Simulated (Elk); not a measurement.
# CeAl3Au: spin-resolved bands and density of states

Wanted: the exchange-split electronic structure of CeAl3Au.

Calculated with Elk 11.2.3 (patched build); PBE; all-electron APW+lo, Dirac cores, scalar-relativistic bands.

**1. Starting point**

The structure is tetragonal, space group I4mm (No. 107). The conventional cell has a = 4.318 Å, b = 4.318 Å, c = 10.908 Å, α = 90.00°, β = 90.00°, γ = 90.00°. Ce has 12 Al at 3.21 to 3.58 Å and 4 Au at 3.40 Å nearest. Nearest to Al lie 1 Au at 2.49 Å and 4 Al at 2.70 Å and 4 Ce at 3.21 Å. Al has 2 Au at 2.55 Å and 6 Al at 2.70 to 3.05 Å and 4 Ce at 3.38 to 3.58 Å nearest. Au has 5 Al at 2.49 to 2.55 Å and 4 Ce at 3.40 Å nearest. Farther neighbours are not listed.

The cell comes from a database of computed structures and need not be the stable phase.

**2. Ground-state run**

Bands and densities of states are read from a converged potential, so the magnetic state comes first.

This is the lowest of the starts that converged (ferro +).

Moments are seeded by fields in the spheres (the last three columns under atoms), set against the wanted direction and reduced each loop.

Input file elk.in:

```
tasks
  0
  33
  73

xctype
  20

reducebf
  0.6

epsengy
  1e-05

maxscl
  100

rgkmax
  7.0

nempty
  8

swidth
  0.003

lmaxi
  3

spinpol
  .true.

sppath
  './'

avec
  -4.07965971610 4.07965971610 10.30695193902
  4.07965971610 -4.07965971610 10.30695193902
  4.07965971610 4.07965971610 -10.30695193902

atoms
  3
  'Ce.in'
  1
  0.9912595400 0.9912595400 0.0000000000   0.000000 0.000000 -0.150000
  'Al.in'
  3
  0.4014362000 0.4014362000 0.0000000000   0.000000 0.000000 0.000000
  0.2529871600 0.7529871600 0.5000000000   0.000000 0.000000 0.000000
  0.7529871600 0.2529871600 0.5000000000   0.000000 0.000000 0.000000
  'Au.in'
  1
  0.6293299400 0.6293299400 0.0000000000   0.000000 0.000000 0.000000

ngridk
  8 8 8

plot3d
  0 0 0
  1 0 0
  0 1 0
  0 0 1
  32 32 32
```

Command:

```console
$ OMP_NUM_THREADS=4 elk
```

Numbers of over 12 decimals in the logs are rounded to 6 here.

The program printed:

```text
Warning(init1): few empty states an atom for a second variation :    8.000000000
 they are its basis, with spin, DFT+U, afieldc (12 by default), in Hartree-Fock and RDMFT; 30 and more for pressures
Warning(gndstate): core states of species 1 leak from the muffin-tin :   0.1300394756E-03
Warning(gndstate): core states of species 2 leak from the muffin-tin :   0.1070138261E-02
Warning(gndstate): core states of species 3 leak from the muffin-tin :   0.2835446400E-03

--- INFO.OUT ---
┌─────────────────────────┐
│ Elk code version 11.2.3 │
└─────────────────────────┘

All units are atomic (Hartree, Bohr, etc.)

┌─────────────────────────────────────────────────┐
│ Ground-state run starting from atomic densities │
└─────────────────────────────────────────────────┘

Lattice vectors :
  -4.079659716       4.079659716       10.30695194
   4.079659716      -4.079659716       10.30695194
   4.079659716       4.079659716      -10.30695194

Species : 1 (Ce)
 parameters loaded from : Ce.in
 name : cerium
 nuclear charge    :   -58.00000000
 electronic charge :    58.00000000
 atomic mass :    255415.8431
 muffin-tin radius :    2.800000000
 number of radial points in muffin-tin :   1393
 inner part over the whole radius :   0.9900370278E-02
 number on inner part of muffin-tin    :    996
 approximate nuclear radius :   0.9281611070E-04
 number of mesh points to nuclear radius :    506
 atomic positions (lattice), magnetic fields (Cartesian) :
  1 :   0.00000000  0.00000000  0.00000000    0.00000000  0.00000000 -0.15000000

Species : 2 (Al)
 parameters loaded from : Al.in
 name : aluminium
 nuclear charge    :   -13.00000000
 electronic charge :    13.00000000
 atomic mass :    49184.33496
 muffin-tin radius :    2.045023046
 number of radial points in muffin-tin :    793
 inner part over the whole radius :   0.9852051065E-02
 number on inner part of muffin-tin    :    551
 approximate nuclear radius :   0.5839653600E-04
 number of mesh points to nuclear radius :    245
 atomic positions (lattice), magnetic fields (Cartesian) :
  1 :   0.41017666  0.41017666  0.00000000    0.00000000  0.00000000  0.00000000
  2 :   0.26172762  0.76172762  0.50000000    0.00000000  0.00000000  0.00000000
  3 :   0.76172762  0.26172762  0.50000000    0.00000000  0.00000000  0.00000000

Species : 3 (Au)
 parameters loaded from : Au.in
 name : gold
 nuclear charge    :   -79.00000000
 electronic charge :    79.00000000
 atomic mass :    359048.0562
 muffin-tin radius :    2.602756604
 number of radial points in muffin-tin :   1393
 inner part over the whole radius :   0.9901725735E-02
 number on inner part of muffin-tin    :    998
 approximate nuclear radius :   0.1033733540E-03
 number of mesh points to nuclear radius :    526
 atomic positions (lattice), magnetic fields (Cartesian) :
  1 :   0.63807040  0.63807040  0.00000000    0.00000000  0.00000000  0.00000000

Total number of atoms per unit cell :    5
Total muffin-tin volume :    273.2831825
 ratio of muffin-tin to unit cell volume :   0.3982674230

Spin treatment :
 spin-polarised
 global magnetic field (Cartesian) :    0.000000000       0.000000000       0.000000000
 collinear magnetisation in z-direction

Number of Bravais lattice symmetries :   16
Number of crystal symmetries         :    8
Crystal has no inversion symmetry
Complex Hermitian eigensolver will be used

k-point grid :      8     8     8
k-point offset :    0.000000000       0.000000000       0.000000000
k-point set is reduced with full crystal symmetry group
Total number of k-points :      100

Muffin-tin radius times maximum |G+k| :    7.000000000
 using average radius
Maximum |G+k| for APW functions       :    3.033500486
Maximum (1/2)|G+k|²                   :    4.601062599
Maximum |G| for potential and density :    12.00000000
Constant for pseudocharge density :    8
 order of it for each species :   15  15  15
 order of it for pair densities of each species (exact exchange by exxq0 0: 15) :   14   6  12
Radial integration step length :    1

G-vector grid sizes :     48    48    48
Number of G-vectors :    20111

Maximum angular momentum used for
 APW functions            :    8
 outer part of muffin-tin :    6
 inner part of muffin-tin :    3

Number of empty states         :     40
Total number of valence states :    152
Total number of core states    :    106

Third-order local-orbitals added for an l without core states : T
Total number of local-orbitals :     95

Exchange-correlation functional :     20     0     0
 Perdew-Burke-Ernzerhof, Phys. Rev. Lett. 77, 3865 (1996)
 gradient requirement :    1
 generalised gradient approximation (GGA)

Smearing type :    3
 Fermi-Dirac
Smearing width :   0.3000000000E-02
Effective electronic temperature (K) :    947.3250744

Mixing type :    3
 Broyden mixing, J. Phys. A: Math. Gen. 17, L317 (1984)

Kohn-Sham potential initialised from atomic data

┌──────────────────────────────┐
│ Self-consistent loop started │
└──────────────────────────────┘

┌─────────────────┐
│ Loop number : 1 │
└─────────────────┘

Energies :
 Fermi                       :     0.228870
 sum of occupied eigenvalues :     -17574.507890760
 electron kinetic            :      32096.247643567
 core electron kinetic       :      30984.937453320
 Coulomb                     :     -60108.654206095
 Coulomb potential           :     -48940.338390168
 nuclear-nuclear             :     -2250.8991069379
 electron-nuclear            :     -66812.665654800
 Hartree                     :      8954.9105556429
 Madelung                    :     -35638.485011011
 xc potential                :     -730.41224920980
 xc effective B-field        :    -0.41231669861391E-03
 external B-field            :      0.000000
 exchange                    :     -620.07705744750
 correlation                 :     -9.589914
 electron entropic           :    -0.13012042456231E-02
 total energy                :     -28642.074835257
 (external B-field energy excluded from total)

Density of states at Fermi energy :    43.06494732
 (states/Hartree/unit cell)

Estimated indirect band gap :   0.1368623620E-02
 from k-point 85 to k-point 92
Estimated direct band gap   :   0.4215131092E-02
 at k-point 71

Charges :
 core                        :    106.0000000
 valence                     :    70.00000000
 interstitial                :    10.75044335
 muffin-tins (core leakage)
  species : 1 (Ce)
   atom 1                    :    54.47154875     (  0.1828570191E-03)
  species : 2 (Al)
   atom 1                    :    11.23419079     (  0.1098844171E-02)
   atom 2                    :    11.08895782     (  0.1093674324E-02)
   atom 3                    :    11.08895782     (  0.1093674324E-02)
  species : 3 (Au)
   atom 1                    :    77.36590146     (  0.3258114166E-03)
 total in muffin-tins        :    165.2495566
 total calculated charge     :    175.9962315
 total charge                :    176.0000000
 error                       :   0.3768538485E-02

Moments :
 interstitial                :   0.5213120666E-01
 muffin-tins
  species : 1 (Ce)
   atom 1                    :   0.1392555816
  species : 2 (Al)
   atom 1                    :  -0.4552906117E-02
   atom 2                    :  -0.7828542386E-02
   atom 3                    :  -0.7828542386E-02
  species : 3 (Au)
   atom 1                    :  -0.1857568193E-01
 total in muffin-tins        :   0.1004699087
 total moment                :   0.1526011154

[... earlier loops left out ...]

┌──────────────────┐
│ Loop number : 29 │
└──────────────────┘

Energies :
 Fermi                       :     0.295526
 sum of occupied eigenvalues :     -17581.795410947
 electron kinetic            :      32129.043407443
 core electron kinetic       :      30988.904136797
 Coulomb                     :     -60139.157108947
 Coulomb potential           :     -48885.599869895
 nuclear-nuclear             :     -2250.8991069379
 electron-nuclear            :     -66929.169321400
 Hartree                     :      9040.9113193906
 Madelung                    :     -35696.357173999
 xc potential                :     -825.23217912716
 xc effective B-field        :    -0.67693623707107E-02
 external B-field            :      0.000000
 exchange                    :     -622.12566885281
 correlation                 :     -9.612655
 electron entropic           :    -0.62096273235456E-02
 total energy                :     -28641.858235301
 (external B-field energy excluded from total)

Density of states at Fermi energy :    196.3184515
 (states/Hartree/unit cell)

Estimated indirect band gap :   0.8879293955E-04
 from k-point 5 to k-point 55
Estimated direct band gap   :   0.5076458561E-03
 at k-point 55

Charges :
 core                        :    106.0000000
 valence                     :    70.00000000
 interstitial                :    9.472221515
 muffin-tins (core leakage)
  species : 1 (Ce)
   atom 1                    :    55.62517222     (  0.1300394756E-03)
  species : 2 (Al)
   atom 1                    :    11.00951439     (  0.1070138261E-02)
   atom 2                    :    10.95343279     (  0.1056491770E-02)
   atom 3                    :    10.95343279     (  0.1056491770E-02)
  species : 3 (Au)
   atom 1                    :    77.98622629     (  0.2835446400E-03)
 total in muffin-tins        :    166.5277785
 total calculated charge     :    175.9963914
 total charge                :    176.0000000
 error                       :   0.3608557657E-02

Moments :
 interstitial                :   0.5101738739E-01
 muffin-tins
  species : 1 (Ce)
   atom 1                    :   0.7299179998
  species : 2 (Al)
   atom 1                    :  -0.1506002695E-02
   atom 2                    :  -0.2503157913E-02
   atom 3                    :  -0.2503157913E-02
  species : 3 (Au)
   atom 1                    :  -0.4084767469E-02
 total in muffin-tins        :   0.7193209138
 total moment                :   0.7703383012

┌──────────────────────────────┐
│ Self-consistent loop stopped │
└──────────────────────────────┘

Warning : core states of species 1 leak from the muffin-tin :   0.1300394756E-03

Warning : core states of species 2 leak from the muffin-tin :   0.1070138261E-02

Warning : core states of species 3 leak from the muffin-tin :   0.2835446400E-03

Wrote STATE.OUT
```

Wall time 38 min (4 threads of Intel Xeon at 2.70GHz, shared host); peak memory 0.73 GiB; 2.5 h of CPU time.

Spin moment in the muffin-tin sphere by atom:

| atom | spin moment in the muffin-tin sphere (μB) |
| --- | --- |
| Ce1 | 0.730 |
| Al2 | -0.002 |
| Al3 | -0.003 |
| Al4 | -0.003 |
| Au5 | -0.004 |

Read from the output:

- density of states at the Fermi level: 7.215 states/eV/cell
- moment between the spheres: 0.05102 μB
- magnetization: 0.7703 μB
- final state: ferromagnetic

**3. Bands and density of states**

The potential is kept. Point names follow a standard table for this cell's lattice and can differ from other conventions. The density of states is interpolated from the levels on the mesh (so its value at the Fermi level can differ from the smeared one of the ground-state run), and the bands are solved anew along a path of special points.

Edit elk.in of step 2 so:

```diff
@@ -1,5 +1,5 @@
 tasks
-  0
-  33
-  73
+  10
+  20
+  15
 
@@ -44,3 +44,3 @@
   1
-  0.9912595400 0.9912595400 0.0000000000   0.000000 0.000000 -0.150000
+  0.9912595400 0.9912595400 0.0000000000   0.000000 0.000000 -0.000150
   'Al.in'
@@ -57,7 +57,14 @@
 
-plot3d
-  0 0 0
-  1 0 0
-  0 1 0
-  0 0 1
-  32 32 32
+wplot
+  300 60 1
+  -0.35000 0.25000
+
+plot1d
+  7 84
+  0.00000000 0.00000000 0.00000000
+  0.00000000 0.00000000 0.50000000
+  0.25000000 0.25000000 0.25000000
+  0.00000000 0.50000000 0.00000000
+  0.00000000 0.00000000 0.00000000
+  0.50000000 0.50000000 -0.50000000
+  0.28916764 0.71083236 -0.28916764
```

Command:

```console
$ OMP_NUM_THREADS=4 elk
```

The program printed:

```text
┌─────────────────────────────────┐
│ Elk code version 11.2.3 started │
└─────────────────────────────────┘

Info(readinput): the functional depends on the density's gradient
 muffin-tin radial points multiplied by    2.00000
 (not where nrmtscf is given)

┌───────────────────┐
│ Current task : 10 │
└───────────────────┘
Info(checkmt): changed muffin-tin radius of species 2 (Al) from   2.2000 to   2.0450
Info(checkmt): changed muffin-tin radius of species 3 (Au) from   2.8000 to   2.6028

Info(findsymcrys): atomic basis shift (lattice) :
  0.8740460000E-02  0.8740460000E-02   0.000000000
See GEOMETRY.OUT for new atomic positions

Info(writedos):
 Total density of states written to TDOS.OUT

 Partial density of states written to PDOS_Sss_Aaaaa.OUT
 for all species and atoms

 Spin-quantisation axis :    0.000000000       0.000000000       1.000000000

 Eigenvalues of a random matrix symmetrised with the site
 symmetries in the Yₗₘ basis written to ELMIREP.OUT for all
 species and atoms. Degenerate eigenvalues correspond to
 irreducible representations of each site symmetry group

 Interstitial density of states written to IDOS.OUT

 Fermi energy is at zero in plots

 DOS units are states/Hartree/unit cell

┌───────────────────┐
│ Current task : 20 │
└───────────────────┘

Info(bandstr):
 Band structure plot written to BAND.OUT

 Fermi energy is at zero in plot

 Vertex location lines written to BANDLINES.OUT

┌───────────────────┐
│ Current task : 15 │
└───────────────────┘

Warning(init1): few empty states an atom for a second variation :    8.000000000
 they are its basis, with spin, DFT+U, afieldc (12 by default), in Hartree-Fock and RDMFT; 30 and more for pressures

Info(writelsj):
 muffin-tin L, S and J expectation values written to LSJ.OUT

┌──────────────────┐
│ Elk code stopped │
└──────────────────┘
```

Wall time 4.7 min (4 threads); peak memory 0.82 GiB.

The electronic bands at the labelled points (eV, zero at the Fermi level; # counts the bands kept):

| point | up #11 | up #12 | up #13 | up #14 | down #11 | down #12 | down #13 | down #14 |
| --- | --- | --- | --- | --- | --- | --- | --- | --- |
| Γ | -1.45 | 0.03 | 0.04 | 0.20 | -1.39 | 0.40 | 0.41 | 0.65 |
| 0.52 of the way | -1.11 | -0.99 | 0.15 | 0.17 | -1.07 | -0.94 | 0.58 | 0.60 |
| X | -1.87 | -1.38 | 0.10 | 0.16 | -1.83 | -1.34 | 0.60 | 0.60 |
| halfway | -1.80 | -1.45 | 0.05 | 0.16 | -1.75 | -1.41 | 0.50 | 0.60 |
| P | -1.63 | -1.63 | -0.03 | 0.16 | -1.58 | -1.58 | 0.35 | 0.60 |
| 0.47 of the way | -1.64 | -0.99 | 0.08 | 0.17 | -1.61 | -0.93 | 0.51 | 0.59 |
| N | -0.55 | -0.10 | 0.00 | 0.17 | -0.43 | 0.23 | 0.26 | 0.61 |
| halfway | -1.06 | -0.11 | -0.08 | 0.20 | -1.01 | 0.11 | 0.17 | 0.61 |
| Γ | -1.45 | 0.03 | 0.04 | 0.20 | -1.39 | 0.40 | 0.41 | 0.65 |
| halfway | -1.37 | 0.13 | 0.14 | 0.20 | -1.31 | 0.50 | 0.52 | 0.63 |
| M | -0.06 | 0.19 | 0.20 | 0.21 | 0.25 | 0.50 | 0.60 | 0.62 |
| 0.46 of the way | -0.11 | 0.11 | 0.13 | 0.16 | 0.09 | 0.43 | 0.55 | 0.61 |
| S | -0.81 | 0.00 | 0.02 | 0.16 | -0.73 | 0.33 | 0.45 | 0.61 |

The density of states has structure finer than the step of the table below, so its rows give means over 1 eV, whole bins alone (the curve runs from -9.52 to 6.75 eV). Peaks (eV: height): up -6.1: 5.12, -5.7: 7.31, 0.2: 22.6; down -6.1: 5.14, -5.7: 7.28, 0.7: 23.1; Ce1 f up 0.3: 20.8; Ce1 f down 0.7: 21.1; Al2 p up -4.0: 0.0456, -1.4: 0.117, 1.3: 0.0633, 3.7: 0.0513.

The density of states by energy, zero at the Fermi level; means over each step; 7 of 8 lines; values in states/eV/cell:

| energy (eV) | up | down | Ce1 f up | Ce1 f down | Al2 p up | Al2 p down | Au5 d up |
| --- | --- | --- | --- | --- | --- | --- | --- |
| -9 | 0.218 | 0.213 | 0 | 0 | 9.0e-4 | 8.7e-4 | 0.00285 |
| -8 | 0.601 | 0.602 | 1.9e-4 | 1.8e-4 | 0.00352 | 0.00355 | 0.0445 |
| -7 | 0.937 | 0.936 | 6.6e-4 | 6.1e-4 | 0.00760 | 0.00757 | 0.238 |
| -6 | 2.91 | 2.90 | 0.00418 | 0.00383 | 0.0168 | 0.0167 | 2.05 |
| -5 | 2.28 | 2.29 | 0.00346 | 0.00309 | 0.0113 | 0.0113 | 1.55 |
| -4 | 0.737 | 0.720 | 0.00345 | 0.00289 | 0.0283 | 0.0277 | 0.149 |
| -3 | 0.798 | 0.789 | 0.00935 | 0.00732 | 0.0311 | 0.0311 | 0.0991 |
| -2 | 1.20 | 1.15 | 0.0275 | 0.0183 | 0.0595 | 0.0574 | 0.0745 |
| -1 | 1.67 | 1.62 | 0.146 | 0.0717 | 0.0655 | 0.0691 | 0.0712 |
| 0 | 7.04 | 1.39 | 6.01 | 0.615 | 0.0272 | 0.0293 | 0.0605 |
| 1 | 1.27 | 6.72 | 0.411 | 5.69 | 0.0331 | 0.0289 | 0.0394 |
| 2 | 1.34 | 1.46 | 0.105 | 0.244 | 0.0343 | 0.0362 | 0.0532 |
| 3 | 1.85 | 1.91 | 0.0607 | 0.0926 | 0.0367 | 0.0376 | 0.0756 |
| 4 | 1.84 | 1.85 | 0.0333 | 0.0422 | 0.0343 | 0.0353 | 0.0538 |
| 5 | 1.33 | 1.36 | 0.0257 | 0.0305 | 0.0205 | 0.0207 | 0.0479 |
| 6 | 1.58 | 1.56 | 0.0311 | 0.0336 | 0.0361 | 0.0335 | 0.0601 |

**4. Summary of results**

```
state          : ferromagnetic
largest moment : 0.730 μB
```

What this shows: Right at the Fermi level (the table gives means over its steps) the density of states is 3.7 states/eV a cell for spin up and 0.87 for spin down. Within the window shown, the centres of the Ce1 f states of the two spins lie 0.47 eV apart, a rough measure of the splitting of the spins. The state is the lowest of the starts that converged; no opposed start was among them. These are Kohn–Sham levels without spin–orbit coupling. Open f shells have many stationary orbital fillings, so the state need not be the lowest, and spin-only moments miss the orbital part. Without a U the functional spreads the 4f electrons too much, so the state and its energies are unreliable.

[Logs and program files are shortened in this print: banners, set-up blocks, solver, clock and traceback lines can be left out without a mark of their own.]

[Logs are printed without paths, hosts, clocks, repeated set-up lines and the standing remarks that a program may print on its own settings, such as how far it seeks lower states.]

[Hosts, paths, dates, database ids (printed as entryN), source tags and the programs' standing remarks are cut or masked in the printed files.]

[Where a cell is said to come from a database of computed structures, the database is the Materials Project.]
